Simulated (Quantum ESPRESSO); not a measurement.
# Magnetic state of LiCuO2 from several starts, part 2 of 3

A self-consistent run ends on one state, which hangs on the start. Several orders of LiCuO2 are started in Quantum ESPRESSO and their energies compared.

Quantum ESPRESSO 7.5; PBE; plane waves with GBRV 1.5 PBE potentials, no spin-orbit coupling.

So far, absolute magnetization (μB): step 2 (run 1, typed as ferro +) 1.98.

### Step 3. Start 2: antiferro q=(0,1/2,0) +−

This order needs a doubled cell of 8 atoms. The wavevector q is in fractions of the reciprocal vectors of the crystal's primitive cell, as the cells of these inputs are built from it; moments change sign between cells as cos(2π q·R).

pw.in

```
&CONTROL
  calculation = 'scf'
  prefix = 'pwscf'
  outdir = './tmp'
  pseudo_dir = './pseudo'
  disk_io = 'nowf'
  tprnfor = .true.
  tstress = .true.
/
&SYSTEM
  ibrav = 0
  nat = 8
  ntyp = 4
  ecutwfc = 40
  ecutrho = 280
  nbnd = 46
  occupations = 'smearing'
  smearing = 'fd'
  degauss = 0.00734986
  nspin = 2
  starting_magnetization(1) = 0
  starting_magnetization(2) = 0.0526
  starting_magnetization(3) = -0.0526
  starting_magnetization(4) = 0
/
&ELECTRONS
  conv_thr = 1.6d-08
  electron_maxstep = 150
  mixing_beta = 0.3
/
ATOMIC_SPECIES
Li      6.9400 li_pbe_v1.4.uspp.F.UPF
Cu1    63.5460 cu_pbe_v1.2.uspp.F.UPF
Cu2    63.5460 cu_pbe_v1.2.uspp.F.UPF
O      15.9990 o_pbe_v1.2.uspp.F.UPF
CELL_PARAMETERS bohr
   5.6095793695    0.0000000000    0.0000000000
  -5.6095793697    9.7160764770    0.0000000000
   0.0000000000    0.0000000000    9.6195563511
ATOMIC_POSITIONS crystal
Li      0.0000000000    0.0000000000    0.5964750000
Li      0.0000000000    0.5000000000    0.5964750000
Cu1     0.3333333300    0.3333333350    0.0274570000
Cu2     0.3333333300    0.8333333350    0.0274570000
O       0.6666666700    0.1666666650    0.7997630000
O       0.6666666700    0.6666666650    0.7997630000
O       0.0000000000    0.0000000000    0.2253050000
O       0.0000000000    0.5000000000    0.2253050000
K_POINTS automatic
8 4 4 0 0 0
```

Started as:

```console
> OMP_NUM_THREADS=1 mpirun -n 2 pw.x -nk 2 -in pw.in > pw.out
```

Log:

```text
[banner, memory and clock lines left out]
Program PWSCF v.7.5 starts

     Message from routine setup:
     using ibrav=0 with symmetry is DISCOURAGED, use correct ibrav instead

     bravais-lattice index     =            0
     lattice parameter (alat)  =       5.6096  a.u.
     unit-cell volume          =     524.2957 (a.u.)^3
     number of atoms/cell      =            8
     number of atomic types    =            4
     number of electrons       =        68.00
     number of Kohn-Sham states=           46
     kinetic-energy cutoff     =      40.0000  Ry
     charge density cutoff     =     280.0000  Ry
     scf convergence threshold =      1.6E-08
     mixing beta               =       0.3000
     number of iterations used =            8  plain     mixing
     Exchange-correlation= SLA  PW   PBE  PBE
                           (   1   4   3   4   0   0   0)

     celldm(1)=   5.609579  celldm(2)=   0.000000  celldm(3)=   0.000000
     celldm(4)=   0.000000  celldm(5)=   0.000000  celldm(6)=   0.000000

     crystal axes: (cart. coord. in units of alat)
               a(1) = (   1.000000   0.000000   0.000000 )
               a(2) = (  -1.000000   1.732051   0.000000 )
               a(3) = (   0.000000   0.000000   1.714845 )

     reciprocal axes: (cart. coord. in units 2 pi/alat)
               b(1) = (  1.000000  0.577350 -0.000000 )
               b(2) = (  0.000000  0.577350  0.000000 )
               b(3) = (  0.000000 -0.000000  0.583143 )

     PseudoPot. # 1 for Li read from file:
     li_pbe_v1.4.uspp.F.UPF
     Pseudo is Ultrasoft, Zval =  3.0

     PseudoPot. # 2 for Cu read from file:
     cu_pbe_v1.2.uspp.F.UPF
     Pseudo is Ultrasoft + core correction, Zval = 19.0

     PseudoPot. # 3 for Cu read from file:
     cu_pbe_v1.2.uspp.F.UPF
     Pseudo is Ultrasoft + core correction, Zval = 19.0

     PseudoPot. # 4 for O  read from file:
     o_pbe_v1.2.uspp.F.UPF
     Pseudo is Ultrasoft + core correction, Zval =  6.0

     atomic species   valence    mass     pseudopotential
     Li                3.00     6.94000     Li( 1.00)
     Cu1              19.00    63.54600     Cu( 1.00)
     Cu2              19.00    63.54600     Cu( 1.00)
     O                 6.00    15.99900     O ( 1.00)

     Starting magnetic structure
     atomic species   magnetization
     Li              0.000
     Cu1             0.053
     Cu2            -0.053
     O               0.000

      2 Sym. Ops. (no inversion) found

   Cartesian axes

     site n.     atom                  positions (alat units)
         1        Li     tau(   1) = (   0.0000000   0.0000000   1.0228619  )
         2        Li     tau(   2) = (  -0.5000000   0.8660254   1.0228619  )
         3        Cu1    tau(   3) = (  -0.0000000   0.5773503   0.0470845  )
         4        Cu2    tau(   4) = (  -0.5000000   1.4433757   0.0470845  )
         5        O      tau(   5) = (   0.5000000   0.2886751   1.3714692  )
         6        O      tau(   6) = (   0.0000000   1.1547005   1.3714692  )
         7        O      tau(   7) = (   0.0000000   0.0000000   0.3863630  )
         8        O      tau(   8) = (  -0.5000000   0.8660254   0.3863630  )

     number of k points=    46  Fermi-Dirac smearing, width (Ry)=  0.0073
                       cart. coord. in units 2pi/alat
        k(    1) = (   0.0000000   0.0000000   0.0000000), wk =   0.0078125
        k(    2) = (   0.0000000   0.0000000   0.1457858), wk =   0.0156250
        k(    3) = (   0.0000000   0.0000000  -0.2915716), wk =   0.0078125
        k(    4) = (   0.0000000   0.1443376   0.0000000), wk =   0.0156250
        k(    5) = (   0.0000000   0.1443376   0.1457858), wk =   0.0156250
        [... 41 further k-points ...]

     Dense  grid:    41513 G-vectors     FFT dimensions: (  30,  60,  54)

     Smooth grid:    17983 G-vectors     FFT dimensions: (  24,  45,  40)

     Check: negative core charge=   -0.000003
     Generating pointlists ...
     new r_m :   0.2626 (alat units)  1.4728 (a.u.) for type    1
     new r_m :   0.2762 (alat units)  1.5496 (a.u.) for type    2
     new r_m :   0.2762 (alat units)  1.5496 (a.u.) for type    3
     new r_m :   0.2626 (alat units)  1.4728 (a.u.) for type    4

     Initial potential from superposition of free atoms

     starting charge      65.0985, renormalised to      68.0000
     Starting wfcs are   52 randomized atomic wfcs

     Self-consistent Calculation

     iteration #  1     ecut=    40.00 Ry     beta= 0.30
     Davidson diagonalization with overlap
     ethr =  1.00E-02,  avg # of iterations =  3.7

     total energy              =    -959.97727904 Ry
     estimated scf accuracy    <      15.88598722 Ry

     total magnetization       =    -0.00 Bohr mag/cell
     absolute magnetization    =     2.98 Bohr mag/cell

     iteration #  2     ecut=    40.00 Ry     beta= 0.30
     Davidson diagonalization with overlap
     ethr =  1.00E-02,  avg # of iterations =  3.0

     total energy              =    -965.12755241 Ry
     estimated scf accuracy    <       9.61795611 Ry

     total magnetization       =    -0.00 Bohr mag/cell
     absolute magnetization    =     0.29 Bohr mag/cell

     [... further iterations left out ...]

     iteration # 20     ecut=    40.00 Ry     beta= 0.30
     Davidson diagonalization with overlap
     ethr =  1.09E-10,  avg # of iterations =  2.0

     total energy              =    -965.69409335 Ry
     estimated scf accuracy    <       0.00000002 Ry

     total magnetization       =    -0.00 Bohr mag/cell
     absolute magnetization    =     2.81 Bohr mag/cell

     iteration # 21     ecut=    40.00 Ry     beta= 0.30
     Davidson diagonalization with overlap
     ethr =  2.98E-11,  avg # of iterations =  1.8

     Magnetic moment per site  (integrated on atomic sphere of radius R)
     atom   1 (R=0.263)  charge=  2.1198  magn=  0.0063
     atom   2 (R=0.263)  charge=  2.1198  magn= -0.0063
     atom   3 (R=0.276)  charge= 16.4193  magn=  0.8097
     atom   4 (R=0.276)  charge= 16.4193  magn= -0.8097
     atom   5 (R=0.263)  charge=  5.1681  magn=  0.1093
     atom   6 (R=0.263)  charge=  5.1681  magn= -0.1093
     atom   7 (R=0.263)  charge=  5.1388  magn= -0.1632
     atom   8 (R=0.263)  charge=  5.1389  magn=  0.1632

     End of self-consistent calculation

     [... lines left out ...]
     the Fermi energy is     7.3361 ev

!    total energy              =    -965.69409336 Ry
     estimated scf accuracy    <          6.5E-09 Ry
     smearing contrib. (-TS)   =      -0.00744571 Ry
     internal energy E=F+TS    =    -965.68664764 Ry

     The total energy is F=E-TS. E is the sum of the following terms:
     one-electron contribution =    -865.90651308 Ry
     hartree contribution      =     460.19749202 Ry
     xc contribution           =    -113.42863321 Ry
     ewald contribution        =    -446.54899337 Ry

     total magnetization       =    -0.00 Bohr mag/cell
     absolute magnetization    =     2.81 Bohr mag/cell

     convergence has been achieved in  21 iterations

     Forces acting on atoms (cartesian axes, Ry/au):

     atom    1 type  1   force =     0.00000000   -0.00027296   -0.00112649
     atom    2 type  1   force =     0.00000000   -0.00027129   -0.00112822
     atom    3 type  2   force =     0.00000000   -0.00182678    0.00933781
     atom    4 type  3   force =     0.00000000   -0.00176231    0.00936148
     atom    5 type  4   force =     0.00000000    0.00067090   -0.00146632
     atom    6 type  4   force =     0.00000000    0.00066919   -0.00146942
     atom    7 type  4   force =     0.00000000    0.00139885   -0.00675602
     atom    8 type  4   force =     0.00000000    0.00139442   -0.00675283

     Total force =     0.016862     Total SCF correction =     0.000131

     Computing stress (Cartesian axis) and pressure

          total   stress  (Ry/bohr**3)                   (kbar)     P=        4.60
   0.00004751   0.00000000   0.00000000            6.99        0.00        0.00
   0.00000000   0.00009255   0.00000056            0.00       13.62        0.08
   0.00000000   0.00000056  -0.00004617            0.00        0.08       -6.79
```

Run time: 2.5 min. Hardware: 2 MPI ranks of Arm Neoverse V2, shared host; peak memory 0.42 GiB.

Spin moment in the atom's sphere by atom:

| atom | spin moment in the atom's sphere (μB) |
| --- | --- |
| Li1 | 0.006 |
| Li2 | -0.006 |
| Cu3 | 0.810 |
| Cu4 | -0.810 |
| O5 | 0.109 |
| O6 | -0.109 |
| O7 | -0.163 |
| O8 | 0.163 |

Read from the output:

* smearing term TS: 0.1013 eV
* pressure: 0.4604 GPa
* magnetization: 0 μB
* absolute magnetization: 2.812 μB
* final state: antiferromagnetic

Spin density in the bc plane at fractional x = 0.000, with atoms of Li and O within 0.2 Å of it.

Values in e/Å³, 13 rows by 16 columns, each cell a mean:
```
 0.00  0.00  0.00  0.00  0.01  0.00  0.00  0.00  0.00  0.00  0.00  0.00 -0.01  0.00  0.00  0.00
 0.00  0.00  0.00  0.00  0.00  0.00  0.00  0.00  0.00  0.00  0.00  0.00  0.00  0.00  0.00  0.00
 0.00  0.00  0.01  0.01  0.00 -0.01 -0.01  0.00  0.00  0.00 -0.01 -0.01  0.00  0.01  0.01  0.00
 0.00  0.00  0.01  0.01  0.00 -0.01 -0.01  0.00  0.00  0.00 -0.01 -0.01  0.00  0.01  0.01  0.00
 0.00  0.00  0.00  0.00  0.00 -0.01  0.00  0.00  0.00  0.00  0.00  0.00  0.00  0.01  0.00  0.00
 0.01  0.00  0.00  0.00  0.00  0.00  0.00  0.00 -0.01  0.00  0.00  0.00  0.00  0.00  0.00  0.00
 0.00  0.00  0.00  0.00  0.00  0.00  0.00  0.00  0.00  0.00  0.00  0.00  0.00  0.00  0.00  0.00
-0.01 -0.02 -0.01  0.00  0.00  0.00 -0.01 -0.01  0.01  0.02  0.01  0.00  0.00  0.00  0.01  0.01
-0.09 -0.08 -0.02 -0.01  0.00 -0.01 -0.03 -0.07  0.09  0.08  0.02  0.01  0.00  0.01  0.03  0.07
-0.25 -0.06 -0.01 -0.01 -0.01 -0.01  0.00  0.00  0.25  0.06  0.01  0.01  0.01  0.01  0.00  0.00
-0.02  0.12  0.01 -0.01 -0.01 -0.01  0.06  0.41  0.02 -0.12 -0.01  0.01  0.01  0.01 -0.06 -0.41
-0.02  0.02  0.00 -0.01 -0.01 -0.01  0.02  0.09  0.02 -0.02  0.00  0.01  0.01  0.01 -0.02 -0.09
 0.00  0.00  0.00  0.01  0.01  0.00  0.00  0.00  0.00  0.00  0.00 -0.01 -0.01  0.00  0.00  0.00
```
Columns run along b (5.9 Å), rows up along c (5.1 Å). Atoms in or near the plane, at fractional coordinates: Li at (0.00, 0.60), Li at (0.50, 0.60), O at (0.00, 0.23), O at (0.50, 0.23).

Valence density in the bc plane at fractional x = 0.000, with atoms of Li and O within 0.2 Å of it. It is the smooth field of the valence electrons, not physical close to the nuclei.

Ten steps, logarithmic in the rise over the least value, from '_' (0.03 × 1e0 e/Å³) to '@' (8.55 × 1e0 e/Å³), each cell a mean:
```
....::------::......::------::..
__..::--==--::..__..::--==--::..
__..::--==--::..__..::--==--::..
==::::----::..--==::::----::..--
@@++........::%%@@++........::%%
@@++________::%%@@++________::%%
==::________..--==::________..--
==--..______::--==--..______::--
##**--..__::==####**--..__::==##
@@##==::..--**%%@@##==::..--**%%
@@##==::::--++%%@@##==::::--++%%
**++--------==++**++--------==++
--::----==--::::--::----==--::::
```
Columns run along b (5.9 Å), rows up along c (5.1 Å). Atoms in or near the plane, at fractional coordinates: Li at (0.00, 0.60), Li at (0.50, 0.60), O at (0.00, 0.23), O at (0.50, 0.23).

### Step 4. Run 3, typed as antiferro q=(0,0,1/2) +−

This order needs a doubled cell of 8 atoms.

pw.in

```
&CONTROL
  calculation = 'scf'
  prefix = 'pwscf'
  outdir = './tmp'
  pseudo_dir = './pseudo'
  disk_io = 'nowf'
  tprnfor = .true.
  tstress = .true.
/
&SYSTEM
  ibrav = 0
  nat = 8
  ntyp = 4
  ecutwfc = 40
  ecutrho = 280
  nbnd = 46
  occupations = 'smearing'
  smearing = 'fd'
  degauss = 0.00734986
  nspin = 2
  starting_magnetization(1) = 0
  starting_magnetization(2) = 0.0526
  starting_magnetization(3) = -0.0526
  starting_magnetization(4) = 0
/
&ELECTRONS
  conv_thr = 1.6d-08
  electron_maxstep = 150
  mixing_beta = 0.3
/
ATOMIC_SPECIES
Li      6.9400 li_pbe_v1.4.uspp.F.UPF
Cu1    63.5460 cu_pbe_v1.2.uspp.F.UPF
Cu2    63.5460 cu_pbe_v1.2.uspp.F.UPF
O      15.9990 o_pbe_v1.2.uspp.F.UPF
CELL_PARAMETERS bohr
   5.6095793695    0.0000000000    0.0000000000
  -2.8047896849    4.8580382385    0.0000000000
   0.0000000000    0.0000000000   19.2391127022
ATOMIC_POSITIONS crystal
Li      0.0000000000    0.0000000000    0.2982375000
Li      0.0000000000    0.0000000000    0.7982375000
Cu1     0.3333333300    0.6666666700    0.0137285000
Cu2     0.3333333300    0.6666666700    0.5137285000
O       0.6666666700    0.3333333300    0.3998815000
O       0.6666666700    0.3333333300    0.8998815000
O       0.0000000000    0.0000000000    0.1126525000
O       0.0000000000    0.0000000000    0.6126525000
K_POINTS automatic
8 8 2 0 0 0
```

Log:

```text
     [... lines left out ...]
Program PWSCF v.7.5 starts
     [... lines left out ...]
     number of atoms/cell      =            8
     [... lines left out ...]
     number of electrons       =        68.00
     number of Kohn-Sham states=           46
     kinetic-energy cutoff     =      40.0000  Ry
     charge density cutoff     =     280.0000  Ry
     scf convergence threshold =      1.6E-08
     [... lines left out ...]
      6 Sym. Ops. (no inversion) found
     [... lines left out ...]
     number of k points=    20  Fermi-Dirac smearing, width (Ry)=  0.0073
     [... lines left out ...]
     iteration # 22     ecut=    40.00 Ry     beta= 0.30
     [... lines left out ...]
     Magnetic moment per site  (integrated on atomic sphere of radius R)
     atom   1 (R=0.263)  charge=  2.1186  magn= -0.0040
     atom   2 (R=0.263)  charge=  2.1186  magn=  0.0040
     atom   3 (R=0.276)  charge= 16.4211  magn=  0.8892
     atom   4 (R=0.276)  charge= 16.4211  magn= -0.8892
     atom   5 (R=0.263)  charge=  5.1693  magn= -0.3673
     atom   6 (R=0.263)  charge=  5.1693  magn=  0.3673
     atom   7 (R=0.263)  charge=  5.1394  magn=  0.5204
     atom   8 (R=0.263)  charge=  5.1394  magn= -0.5204
     [... lines left out ...]
     the Fermi energy is     7.3670 ev
!    total energy              =    -965.70452815 Ry
     estimated scf accuracy    <          4.3E-09 Ry
     smearing contrib. (-TS)   =      -0.00436063 Ry
     [... lines left out ...]
     total magnetization       =     0.00 Bohr mag/cell
     absolute magnetization    =     3.94 Bohr mag/cell
     convergence has been achieved in  22 iterations
     [... lines left out ...]
     Total force =     0.007572     Total SCF correction =     0.000138
     [... lines left out ...]
          total   stress  (Ry/bohr**3)                   (kbar)     P=        6.14
     [... lines left out ...]
```

Run time: 75 s. Hardware: 2 MPI ranks; peak memory 0.4 GiB; 2.5 min of CPU time.

Spin moment in the atom's sphere by atom:

| atom | spin moment in the atom's sphere (μB) |
| --- | --- |
| Li1 | -0.004 |
| Li2 | 0.004 |
| Cu3 | 0.889 |
| Cu4 | -0.889 |
| O5 | -0.367 |
| O6 | 0.367 |
| O7 | 0.520 |
| O8 | -0.520 |

This step gave:

* smearing term TS: 0.05933 eV
* pressure: 0.6141 GPa
* magnetization: 0 μB
* absolute magnetization: 3.945 μB
* final state: antiferromagnetic

### Step 5. Run 4, typed as antiferro q=(0,1/2,1/2) +−

This order needs a doubled cell of 8 atoms.

pw.in

```
&CONTROL
  calculation = 'scf'
  prefix = 'pwscf'
  outdir = './tmp'
  pseudo_dir = './pseudo'
  disk_io = 'nowf'
  tprnfor = .true.
  tstress = .true.
/
&SYSTEM
  ibrav = 0
  nat = 8
  ntyp = 4
  ecutwfc = 40
  ecutrho = 280
  nbnd = 46
  occupations = 'smearing'
  smearing = 'fd'
  degauss = 0.00734986
  nspin = 2
  starting_magnetization(1) = 0
  starting_magnetization(2) = 0.0526
  starting_magnetization(3) = -0.0526
  starting_magnetization(4) = 0
/
&ELECTRONS
  conv_thr = 1.6d-08
  electron_maxstep = 150
  mixing_beta = 0.3
/
ATOMIC_SPECIES
Li      6.9400 li_pbe_v1.4.uspp.F.UPF
Cu1    63.5460 cu_pbe_v1.2.uspp.F.UPF
Cu2    63.5460 cu_pbe_v1.2.uspp.F.UPF
O      15.9990 o_pbe_v1.2.uspp.F.UPF
CELL_PARAMETERS bohr
   5.6095793695    0.0000000000    0.0000000000
  -5.6095793697    9.7160764770    0.0000000000
  -2.8047896849    4.8580382385    9.6195563511
ATOMIC_POSITIONS crystal
Li      0.0000000000    0.7017625000    0.5964750000
Li      0.0000000000    0.2017625000    0.5964750000
Cu1     0.3333333300    0.3196048350    0.0274570000
Cu2     0.3333333300    0.8196048350    0.0274570000
O       0.6666666700    0.7667851650    0.7997630000
O       0.6666666700    0.2667851650    0.7997630000
O       0.0000000000    0.8873475000    0.2253050000
O       0.0000000000    0.3873475000    0.2253050000
K_POINTS automatic
8 4 4 0 0 0
```

Log:

```text
     [... lines left out ...]
Program PWSCF v.7.5 starts
     [... lines left out ...]
     number of atoms/cell      =            8
     [... lines left out ...]
     number of electrons       =        68.00
     number of Kohn-Sham states=           46
     kinetic-energy cutoff     =      40.0000  Ry
     charge density cutoff     =     280.0000  Ry
     scf convergence threshold =      1.6E-08
     [... lines left out ...]
      2 Sym. Ops. (no inversion) found
     [... lines left out ...]
     number of k points=    56  Fermi-Dirac smearing, width (Ry)=  0.0073
     [... lines left out ...]
     iteration # 22     ecut=    40.00 Ry     beta= 0.30
     [... lines left out ...]
     Magnetic moment per site  (integrated on atomic sphere of radius R)
     atom   1 (R=0.263)  charge=  2.1195  magn= -0.0078
     atom   2 (R=0.263)  charge=  2.1195  magn=  0.0078
     atom   3 (R=0.276)  charge= 16.4184  magn=  0.8081
     atom   4 (R=0.276)  charge= 16.4184  magn= -0.8081
     atom   5 (R=0.263)  charge=  5.1674  magn= -0.1190
     atom   6 (R=0.263)  charge=  5.1675  magn=  0.1190
     atom   7 (R=0.263)  charge=  5.1376  magn= -0.1625
     atom   8 (R=0.263)  charge=  5.1376  magn=  0.1625
     [... lines left out ...]
     the Fermi energy is     7.3288 ev
!    total energy              =    -965.69374498 Ry
     estimated scf accuracy    <          4.9E-09 Ry
     smearing contrib. (-TS)   =      -0.00771644 Ry
     [... lines left out ...]
     total magnetization       =    -0.00 Bohr mag/cell
     absolute magnetization    =     2.82 Bohr mag/cell
     convergence has been achieved in  22 iterations
     [... lines left out ...]
     Total force =     0.016716     Total SCF correction =     0.000058
     [... lines left out ...]
          total   stress  (Ry/bohr**3)                   (kbar)     P=        4.62
     [... lines left out ...]
```

It took 3.4 min on 2 MPI ranks; peak memory 0.51 GiB.

Read from the output:

* smearing term TS: 0.1050 eV
* pressure: 0.4623 GPa
* magnetization: 0 μB
* absolute magnetization: 2.819 μB
* final state: antiferromagnetic
* largest moment: 0.8081 μB

[end of part 2 of 3]

[Logs and program files are shortened in this print: banners, set-up blocks, solver, clock and traceback lines can be left out without a mark of their own.]

[Logs are printed without paths, hosts, clocks, repeated set-up lines and the standing remarks that a program may print on its own settings, such as how far it seeks lower states.]

[Hosts, paths, dates, database ids (printed as entryN), source tags and the programs' standing remarks are cut or masked in the printed files.]

[Where a cell is said to come from a database of computed structures, the database is the Materials Project.]
